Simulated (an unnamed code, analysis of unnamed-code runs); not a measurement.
## GaP (F-43m): Ca_Ga, q = 0

Wanted: the geometry of Ca_Ga at charge 0 in GaP (F-43m), and the states that it brings. We take a cell of 64 host atoms with 1 Ga taken out and 1 Ca put in.

Method: plane-wave PAW DFT, PBE; relaxation and single points of a defect supercell, in the unnamed code.

**1. The starting structure**

The cell holds 64 atoms: 31 Ga, 32 P and 1 Ca. Cell: a = 11.012 Å, b = 11.012 Å, c = 11.012 Å, α = 90.0°, β = 90.0°, γ = 90.0°. It derives from GaP (space group F-43m). Nearest the centre at fractional (0.500, 0.500, 0.500): Ca57 at 0.00 Å, P8 at 2.38 Å, P46 at 2.38 Å, P31 at 2.38 Å, P53 at 2.38 Å, Ga34 at 3.89 Å, Ga19 at 3.89 Å, Ga12 at 3.89 Å.

Coordinates:

```xyz
64
Lattice="11.0120 0.0000 0.0000 0.0000 0.0000 -11.0120 0.0000 11.0120 0.0000" Properties=species:S:1:pos:R:3 pbc="T T T"
Ga    0.0000    0.0000    0.0000
Ga    0.0000    2.7530   -2.7530
Ga    2.7530    2.7530    0.0000
Ga    2.7530    0.0000   -2.7530
P     1.3765    4.1295   -1.3765
P     1.3765    1.3765   -4.1295
P     4.1295    1.3765   -1.3765
P     4.1295    4.1295   -4.1295
Ga    0.0000    5.5060    0.0000
Ga    0.0000    8.2590   -2.7530
Ga    2.7530    8.2590    0.0000
Ga    2.7530    5.5060   -2.7530
P     1.3765    9.6355   -1.3765
P     1.3765    6.8825   -4.1295
P     4.1295    6.8825   -1.3765
P     4.1295    9.6355   -4.1295
Ga    0.0000    0.0000   -5.5060
Ga    0.0000    2.7530   -8.2590
Ga    2.7530    2.7530   -5.5060
Ga    2.7530    0.0000   -8.2590
P     1.3765    4.1295   -6.8825
P     1.3765    1.3765   -9.6355
P     4.1295    1.3765   -6.8825
P     4.1295    4.1295   -9.6355
Ga    0.0000    5.5060   -5.5060
Ga    0.0000    8.2590   -8.2590
Ga    2.7530    8.2590   -5.5060
Ga    2.7530    5.5060   -8.2590
P     1.3765    9.6355   -6.8825
P     1.3765    6.8825   -9.6355
P     4.1295    6.8825   -6.8825
P     4.1295    9.6355   -9.6355
Ga    5.5060    0.0000    0.0000
Ga    5.5060    2.7530   -2.7530
Ga    8.2590    2.7530    0.0000
Ga    8.2590    0.0000   -2.7530
P     6.8825    4.1295   -1.3765
P     6.8825    1.3765   -4.1295
P     9.6355    1.3765   -1.3765
P     9.6355    4.1295   -4.1295
Ga    5.5060    5.5060    0.0000
Ga    5.5060    8.2590   -2.7530
Ga    8.2590    8.2590    0.0000
Ga    8.2590    5.5060   -2.7530
P     6.8825    9.6355   -1.3765
P     6.8825    6.8825   -4.1295
P     9.6355    6.8825   -1.3765
P     9.6355    9.6355   -4.1295
Ga    5.5060    0.0000   -5.5060
Ga    5.5060    2.7530   -8.2590
Ga    8.2590    2.7530   -5.5060
Ga    8.2590    0.0000   -8.2590
P     6.8825    4.1295   -6.8825
P     6.8825    1.3765   -9.6355
P     9.6355    1.3765   -6.8825
P     9.6355    4.1295   -9.6355
Ca    5.5060    5.5060   -5.5060
Ga    5.5060    8.2590   -8.2590
Ga    8.2590    8.2590   -5.5060
Ga    8.2590    5.5060   -8.2590
P     6.8825    9.6355   -6.8825
P     6.8825    6.8825   -9.6355
P     9.6355    6.8825   -6.8825
P     9.6355    9.6355   -9.6355
```

The host's dielectric constants go in as inputs: 10.63 for the electrons alone, 12.86 with the ions, from a response run on this crystal (DFPT, PBE) at that run's own cell.

The cell's shortest repeat is 11.0 Å.

The total moment is held at 1 μB.

**2. Relaxation, PBE**

Each atom starts 0.05 Å or so off its site in a random direction: a symmetric start keeps its symmetry, and would miss off-centre moves and Jahn–Teller distortions. Forces are taken at the zone centre alone. The electron count is odd, so at least one spin is unpaired; this run locks the moment at 1 μB.

File q0_M1.relax_smeared/input.yaml:

```yaml
crystal:
  lattice:
    - [5.50598403, 0.0, 0.0]
    - [0.0, 0.0, -5.50598403]
    - [0.0, 5.50598403, 0.0]
  atoms:
    - { symbol: Ga, position: [0.0, 0.0, 0.0] }
    - { symbol: Ga, position: [0.0, 0.5, 0.5] }
    - { symbol: Ga, position: [0.5, 0.0, 0.5] }
    - { symbol: Ga, position: [0.5, 0.5, 0.0] }
    - { symbol: P, position: [0.25, 0.25, 0.75] }
    - { symbol: P, position: [0.25, 0.75, 0.25] }
    - { symbol: P, position: [0.75, 0.25, 0.25] }
    - { symbol: P, position: [0.75, 0.75, 0.75] }
  supercell: [2, 2, 2]
  defects: [{ substitution: { at: 56, symbol: Ca } }]
basis:
  ecutwfc: 420
  xc_grid: 2
hamiltonian:
  xc: pbe
kpoints:
  mp_grid: { grid: [1, 1, 1] }
magnetization:
  spin_polarized: true
  initial_magnetization: 1
  spin_locking: { lock_magnetization: hard }
scf:
  occupations: { method: fermi_dirac, width: 0.01 }
  max_iter: 60
output:
  forces: true
  charged_corrections: { epsilon: 10.63, static_epsilon: 12.86 }
relax:
  f_tol: 0.01
  max_steps: 80
  random_displacement: { amplitude: 0.05, seed: 4933 }
checkpoint:
  write: "../q0_M1.relax_smeared.run"
  compress: false
  write_wavefunctions: true
  write_every: 100000
```

Launch:

```
dft run input.yaml --threads 4 --pin off --max-ram 14131MiB --backend cpu --events-out ev --progress --plain --runs-dir out
```

Numbers of over 12 decimals in the logs are rounded to 6 here.

The program printed:

```text
[... repeated set-up lines and file paths are left out, and long positions are rounded to six places ...]
Engine: dft, aarch64-unknown-linux-gnu
Pseudopotentials: kind: paw
Pseudopotential: Ga, paw, valence charge 13, recommended cutoff 420 eV (normal), Ga.paw
Pseudopotential: P, paw, valence charge 5, recommended cutoff 420 eV (normal), P.paw
Pseudopotential: Ca, paw, valence charge 10, recommended cutoff 420 eV (normal), Ca.paw
Functional definition: PBE
  parameter kappa = 0.804
  parameter beta = 0.066725
  exchange = pbe_x(kappa = kappa, mu = beta*pi^2/3)
  correlation = pbe_c(beta = beta)
Crystal: 64 atoms, lattice volume = 1335.349 Å³
Basis set: ecut = 420 eV, 26001 PW (Γ), exchange–correlation on 150×150×150 points (8 copies of the dense FFT grid, shifted against one another)
Bands: 351, of which v1, the nominal top of the filled ones, is band 287 counted from 1 (286 counted from 0)
Symmetry: 1 space group operations
k-points: 1
Non-local potential: Ga, projectors of the file, l = 0: 2, l = 1: 2, l = 2: 3, l = 3: 1
Non-local potential: P, projectors of the file, l = 0: 2, l = 1: 2, l = 2: 2
Non-local potential: Ca, projectors of the file, l = 0: 3, l = 1: 2, l = 2: 2
PAW form: soft (Blöchl's): semilocal exchange-correlation on the pseudo side does not see the compensation charge
PAW one-centre angular grid: Ga, 590 points (default); XC on 64 Gauss nodes
PAW one-centre angular grid: P, 110 points (default); XC on 64 Gauss nodes
PAW one-centre angular grid: Ca, 110 points (default); XC on 64 Gauss nodes
Initial density: superposition of atomic densities (chi_scale 0.1, normalization cell, long waves kept (reshape's long-wave potential 0.25 eV rms))
Starting moments: Σ|m| = 1 μB on 64 of 64 sites
Initial wavefunctions: pseudopotential atomic-orbital guess
Functional: x = pbe(κ = 0.804, μ = 0.219515), c = pbe(β = 0.066725)
SCF iter   1: F=—  HF=-143311.189912 eV  |F-HF|=—  |Δ(HF+E_count)|=         —  Δρ=2.67e-2 (↑2.67e-2 ↓2.62e-2)  dr2=9.99e1  dr2_m=1.70e-2  M=1.000 μB ∫|m|=1.007 μB  β_m=0.30  ethr=3.10e-3  ⟨swp⟩=9.0  Hψ=3248  notcnv=0  defer=52
preconditioner: auto → Resta (q_TF=auto, 2.369 Å⁻¹)  ε∞=4.5  [insulator: Δε(μ)=0.035 eV  Ē_g=12.833 eV  σ=0.010 eV  W_gap=0.71  n_scr=304 (ndim 8)  ℏωp=24.2 eV  f_vac=0.000  D(μ)=25.04/eV (n_scr^D=146)  ε∞_Penn≈4.5]
spin=Collinear: Resta preconditioning applied to the charge; magnetization (m = ρ↑ − ρ↓) channel mixes plain (no charge-response kernel on spin).
SCF iter   2: F=—  HF=-143296.942559 eV  |F-HF|=—  |Δ(HF+E_count)|=    1.42e1  Δρ=1.73e-2 (↑1.73e-2 ↓1.72e-2)  dr2=2.42e1  dr2_m=9.21e-3  M=1.000 μB ∫|m|=1.021 μB  β_m=0.44  ethr=3.10e-3  ⟨swp⟩=3.0  Hψ=1421  notcnv=0  defer=108
SCF iter   3: F=—  HF=-143292.171793 eV  |F-HF|=—  |Δ(HF+E_count)|=    4.77e0  Δρ=7.84e-3 (↑7.84e-3 ↓7.76e-3)  dr2=3.70e0  dr2_m=1.71e-3  M=1.000 μB ∫|m|=1.051 μB  β_m=0.54  ethr=3.10e-3  ⟨swp⟩=4.0  Hψ=854  notcnv=0  defer=108
SCF iter   4: F=—  HF=-143291.751536 eV  |F-HF|=—  |Δ(HF+E_count)|=   4.20e-1  Δρ=2.33e-3 (↑2.24e-3 ↓2.33e-3)  dr2=3.36e-1  dr2_m=8.53e-4  M=1.000 μB ∫|m|=1.084 μB  β_m=0.74  ethr=6.45e-4  ⟨swp⟩=3.0  Hψ=982  notcnv=0  defer=108
SCF iter   5: F=—  HF=-143291.839090 eV  |F-HF|=—  |Δ(HF+E_count)|=   8.76e-2  Δρ=6.65e-4 (↑6.57e-4 ↓6.65e-4)  dr2=3.57e-2  dr2_m=5.76e-5  M=1.000 μB ∫|m|=1.096 μB  β_m=0.74  ethr=5.86e-5  ⟨swp⟩=3.0  Hψ=1202  notcnv=0  defer=108
SCF iter   6: F=—  HF=-143291.849297 eV  |F-HF|=—  |Δ(HF+E_count)|=   1.02e-2  Δρ=3.62e-4 (↑3.51e-4 ↓3.62e-4)  dr2=7.46e-3  dr2_m=4.71e-6  M=1.000 μB ∫|m|=1.099 μB  β_m=0.72  ethr=6.24e-6  ⟨swp⟩=3.0  Hψ=1208  notcnv=0  defer=108
SCF iter   7: F=—  HF=-143291.853868 eV  |F-HF|=—  |Δ(HF+E_count)|=   4.57e-3  Δρ=1.31e-4 (↑1.31e-4 ↓1.30e-4)  dr2=1.09e-3  dr2_m=3.53e-7  M=1.000 μB ∫|m|=1.099 μB  β_m=0.79  ethr=1.30e-6  ⟨swp⟩=2.0  Hψ=1186  notcnv=0  defer=108
SCF iter   8: F=—  HF=-143291.854500 eV  |F-HF|=—  |Δ(HF+E_count)|=   6.32e-4  Δρ=4.79e-5 (↑4.26e-5 ↓4.79e-5)  dr2=1.20e-4  dr2_m=1.02e-6  M=1.000 μB ∫|m|=1.099 μB  β_m=0.79  ethr=1.90e-7  ⟨swp⟩=2.0  Hψ=1296  notcnv=0  defer=108
SCF iter   9: F=—  HF=-143291.854571 eV  |F-HF|=—  |Δ(HF+E_count)|=   7.09e-5  Δρ=1.03e-5 (↑1.03e-5 ↓1.03e-5)  dr2=7.12e-6  dr2_m=2.22e-8  M=1.000 μB ∫|m|=1.099 μB  β_m=0.80  ethr=2.10e-8  ⟨swp⟩=3.0  Hψ=1169  notcnv=0  defer=108
SCF iter  10: F=-143291.854577 eV  HF=-143291.854577 eV  |F-HF|=4.06e-8  |Δ(HF+E_count)|=   5.92e-6  Δρ=4.22e-6 (↑3.98e-6 ↓4.22e-6)  dr2=8.50e-7  dr2_m=7.88e-9  M=1.000 μB ∫|m|=1.099 μB  ethr=4.36e-10  ⟨swp⟩=4.0  Hψ=2415  notcnv=0
SCF 1 converged in 10 iterations: F = -143291.854577 eV  dr2 = 8.50e-7
  greatest PAW one-centre occupation: 0.996 electrons in one spin orbital (limit 2), on the Ca atom at site 56 (counted from 0), in its partial waves of l = 0
relax step   1: F+E_penalty+E_count = -143291.85457709 eV  Δ(F+E_penalty+E_count) = +0.000e0 eV  max|allowed force component| = 2.328e0 eV/Å  Δτ_max = 0.0000 Å  (10 SCF iters, dr2 threshold 2.50e-6 eV, accepted)
[... the SCF cycles and remarks between the steps are left out from here to the last step ...]
relax step   2: F+E_penalty+E_count = -143293.99964113 eV  Δ(F+E_penalty+E_count) = -2.145e0 eV  max|allowed force component| = 6.775e-1 eV/Å  Δτ_max = 0.1996 Å  (6 SCF iters, dr2 threshold 1.00e-4 eV, accepted)
relax step   3: F+E_penalty+E_count = -143294.30372734 eV  Δ(F+E_penalty+E_count) = -3.041e-1 eV  max|allowed force component| = 7.383e-2 eV/Å  Δτ_max = 0.1524 Å  (6 SCF iters, dr2 threshold 2.87e-5 eV, accepted)
relax step   4: F+E_penalty+E_count = -143294.30949530 eV  Δ(F+E_penalty+E_count) = -5.768e-3 eV  max|allowed force component| = 3.490e-2 eV/Å  Δτ_max = 0.0351 Å  (7 SCF iters, dr2 threshold 3.41e-7 eV, accepted)
relax step   5: F+E_penalty+E_count = -143294.31136794 eV  Δ(F+E_penalty+E_count) = -1.873e-3 eV  max|allowed force component| = 2.088e-2 eV/Å  Δτ_max = 0.0193 Å  (8 SCF iters, accepted)
relax step   6: F+E_penalty+E_count = -143294.31150314 eV  Δ(F+E_penalty+E_count) = -1.352e-4 eV  max|allowed force component| = 3.132e-2 eV/Å  Δτ_max = 0.0373 Å  (8 SCF iters, accepted)
relax step   7: F+E_penalty+E_count = -143294.31212843 eV  Δ(F+E_penalty+E_count) = -6.253e-4 eV  max|allowed force component| = 6.425e-3 eV/Å  Δτ_max = 0.0166 Å  (7 SCF iters, dr2 threshold 3.51e-7 eV, accepted)
iter 1 solved again at ethr=1.75e-12 eV; its pass at ethr=3.10e-3 eV (dr2=1.00e-8 eV) is discarded
SCF iter   1: F=—  HF=-143294.312128 eV  |F-HF|=—  |Δ(HF+E_count)|=         —  Δρ=4.59e-7 (↑4.59e-7 ↓4.50e-7)  dr2=1.01e-8  dr2_m=1.99e-10  M=1.000 μB ∫|m|=1.122 μB  β_m=0.30  ethr=1.75e-12  ⟨swp⟩=2.5  Hψ=2458  notcnv=0  defer=108
SCF iter   2: F=-143294.312128 eV  HF=-143294.312128 eV  |F-HF|=2.47e-9  |Δ(HF+E_count)|=   2.21e-9  Δρ=2.77e-7 (↑2.68e-7 ↓2.77e-7)  dr2=4.21e-9  dr2_m=1.30e-10  M=1.000 μB ∫|m|=1.122 μB  ethr=1.75e-12  ⟨swp⟩=3.0  Hψ=1687  notcnv=0
SCF 8 converged in 2 iterations: F = -143294.312128 eV  dr2 = 4.21e-9
relax step   8: F+E_penalty+E_count = -143294.31212844 eV  Δ(F+E_penalty+E_count) = -8.236e-9 eV  max|allowed force component| = 6.423e-3 eV/Å  Δτ_max = 0.0000 Å  (2 SCF iters, accepted)
NSCF: frozen V_eff on 1 k-points
the band table was solved once a step of the walk had ended and its energy, with any forces and stress, was formed, with the checks that follow a solve (2764 applications of the Hamiltonian). They found nothing against the state; [...]
SCF converged after 2 iterations
Magnetization: 1.0000 μB (287.0000 up, 286.0000 down)
Absolute magnetization: 1.1250 μB (∫|ρ↑−ρ↓|, with the PAW one-centre terms)
Spin contamination: 0.0008 ħ² per cell (⟨S²⟩ above its minimum at these occupations)
Per-site moments (μB) at R_I (Å): [(0.000803496, 0.983010), (0.00077527, 0.981567), (0.000924773, 0.981750), [... 61 left out ...]
Free energy (F): -143294.312128 eV
Harris-Foulkes:  -143294.312128 eV  (|F-HF|=2.47e-9)
Internal energy: -143294.308840 eV  (E = F + TS)
E sigma→0 (E₀):  -143294.310484 eV
Entropy (-TS):   -0.003289 eV (-0.051 meV/atom)
Fermi energy:    6.871923 (↑ 7.556057, ↓ 6.870506) eV
--- Per-component energies (eV) ---
  E_band       = -2078.256888
  E_kinetic    = 6121.015236
  E_local      = -69961.525211  (includes V_loc(G=0)·N_el)
  E_nonlocal   = 14330.804523
  E_hartree    = 32216.022583
  E_xc         = -4243.879774
  E_vxc        = -3910.318240  (∫ρ·V_xc dr)
  E_paw        = -80753.872540  (= ΣΔE_a)
  E_vpaw       = -13090.274487  (= ΣTr[D̂ρ^β])
  E_aug_tail   = -0.002793  (compensation charges beyond the density's cutoff)
  E_ewald      = -41002.870864
  E_smearing   = -0.003289  (= −TS)
  E_closure    = -0.000000  (closes the sum)
  Σ components = -143294.312128   (vs F -143294.312128, Δ=0.00e0)
--- Forces (eV/Å), atoms counted from 1 ---
  atom   1  Ga     0.00123383    -0.00109698    -0.00004190
  atom   2  Ga     0.00019730     0.00163746    -0.00051860
  [... 5 atoms left out ...]
  atom   8  P     -0.00238073     0.00062036     0.00138075
  [... 3 atoms left out ...]
  atom  12  Ga     0.00087231    -0.00081936    -0.00231998
  [... 6 atoms left out ...]
  atom  19  Ga     0.00209590     0.00087058    -0.00289102
  [... 7 atoms left out ...]
  atom  27  Ga     0.00186031    -0.00329861    -0.00286212
  [... 3 atoms left out ...]
  atom  31  P      0.00338714    -0.00251811     0.00642341
  [... 10 atoms left out ...]
  atom  42  Ga     0.00234336     0.00161927     0.00112564
  [... 1 atom left out ...]
  atom  44  Ga     0.00401885     0.00474952     0.00192440
  [... 1 atom left out ...]
  atom  46  P     -0.00047040     0.00442212     0.00174470
  [... 6 atoms left out ...]
  atom  53  P      0.00028765    -0.00187032    -0.00027369
  [... 3 atoms left out ...]
  atom  57  Ca     0.00113502    -0.00116493    -0.00086871
  [... 7 atoms left out ...]
  max |Σ_I F_I| component: 4.33e-5 eV/Å
--- Band table (eV) ---
  k-point 0 ↑: bands = ["-32.7149", "-13.8500", "-13.8293", "-13.8284", [... 343 left out ...] "12.1764", "12.2161", "12.2189", "12.2209"]
  k-point 0 ↓: bands = ["-32.6966", "-13.8172", "-13.8162", "-13.8131", [... 343 left out ...] "12.2098", "12.2296", "12.2318", "12.2378"]
--- Relaxed structure (8 steps of the walk, 8 accepted, 0 SCFs on fresh bases) ---
  F+E_penalty+E_count = -143294.31212844 eV   max|allowed force component| = 6.423e-3 eV/Å
  atoms:
    - { symbol: Ga, position: [-0.000864, 0.000126, -0.000721] }
    - { symbol: Ga, position: [-0.000814, 0.250039, 0.249430] }
    [... 5 atoms left out ...]
    - { symbol: P, position: [0.362356, 0.363280, 0.362553] }
    [... 3 atoms left out ...]
    - { symbol: Ga, position: [0.246118, 0.247955, 0.496459] }
    [... 6 atoms left out ...]
    - { symbol: Ga, position: [0.246975, 0.498851, 0.247035] }
    [... 7 atoms left out ...]
    - { symbol: Ga, position: [0.245792, 0.502828, 0.751644] }
    [... 3 atoms left out ...]
    - { symbol: P, position: [0.361131, 0.638159, 0.637113] }
    [... 10 atoms left out ...]
    - { symbol: Ga, position: [0.498756, 0.245046, 0.754196] }
    [... 1 atom left out ...]
    - { symbol: Ga, position: [0.754110, 0.245179, 0.498483] }
    [... 1 atom left out ...]
    - { symbol: P, position: [0.648097, 0.351204, 0.647982] }
    [... 6 atoms left out ...]
    - { symbol: P, position: [0.635946, 0.636846, 0.362630] }
    [... 3 atoms left out ...]
    - { symbol: Ca, position: [0.506497, 0.492649, 0.508570] }
    [... 7 atoms left out ...]
```

Run time: 3.4 min. Hardware: 4 threads of Arm Neoverse V1, shared host; peak memory 2.7 GiB; 13 min of CPU time.

Relaxation path:

| step | energy less that of the first step (eV) | largest force component (eV/Å) |
| --- | --- | --- |
| 1 | 0.0000 | 2.3280 |
| 2 | -2.1451 | 0.6775 |
| 3 | -2.4492 | 0.0738 |
| 4 | -2.4549 | 0.0349 |
| 5 | -2.4568 | 0.0209 |
| 6 | -2.4569 | 0.0313 |
| 7 | -2.4576 | 0.0064 |
| 8 | -2.4576 | 0.0064 |

The atoms that moved most (Å, from the sites as typed, ahead of the random displacement, the mean shift of all atoms taken out):

| atom | dx | dy | dz | length |
| --- | --- | --- | --- | --- |
| P46 | 0.259 | 0.255 | 0.258 | 0.446 |
| P31 | -0.148 | 0.135 | -0.149 | 0.250 |
| P8 | -0.135 | -0.135 | 0.125 | 0.228 |
| P53 | 0.125 | -0.134 | -0.134 | 0.227 |
| Ca57 | 0.076 | 0.096 | 0.077 | 0.145 |
| Ga44 | 0.050 | -0.015 | 0.049 | 0.072 |
| Ga59 | 0.051 | 0.048 | -0.009 | 0.071 |
| Ga42 | -0.009 | 0.048 | 0.051 | 0.071 |

The largest force component ends at 0.0064 eV/Å, within the tolerance of 0.01 eV/Å. The energy fell by 2.46 eV, counted from the randomly displaced start.

Neighbours of Ca57 at the end:

| atom | distance (Å) |
| --- | --- |
| P31 | 2.671 |
| P8 | 2.671 |
| P53 | 2.671 |
| P46 | 2.686 |
| Ga42 | 3.842 |
| Ga59 | 3.843 |
| Ga44 | 3.857 |
| Ga27 | 3.927 |
| Ga58 | 3.928 |
| Ga12 | 3.937 |
| Ga60 | 3.939 |
| Ga34 | 3.951 |
| Ga51 | 3.952 |

(Part 1 of 2 ends here.)

[Logs are printed without paths, hosts, clocks, repeated set-up lines and the standing remarks that a program may print on its own settings, such as how far it seeks lower states.]

[Hosts, paths, dates, database ids (printed as entryN), source tags and the programs' standing remarks are cut or masked in the printed files.]

[A defect's name tells the site on which it was built; relaxed atoms can leave that site.]

[For some hosts the program warned that the k-mesh of the response run may be too coarse for force constants and the static dielectric constant; such warnings are not shown here.]
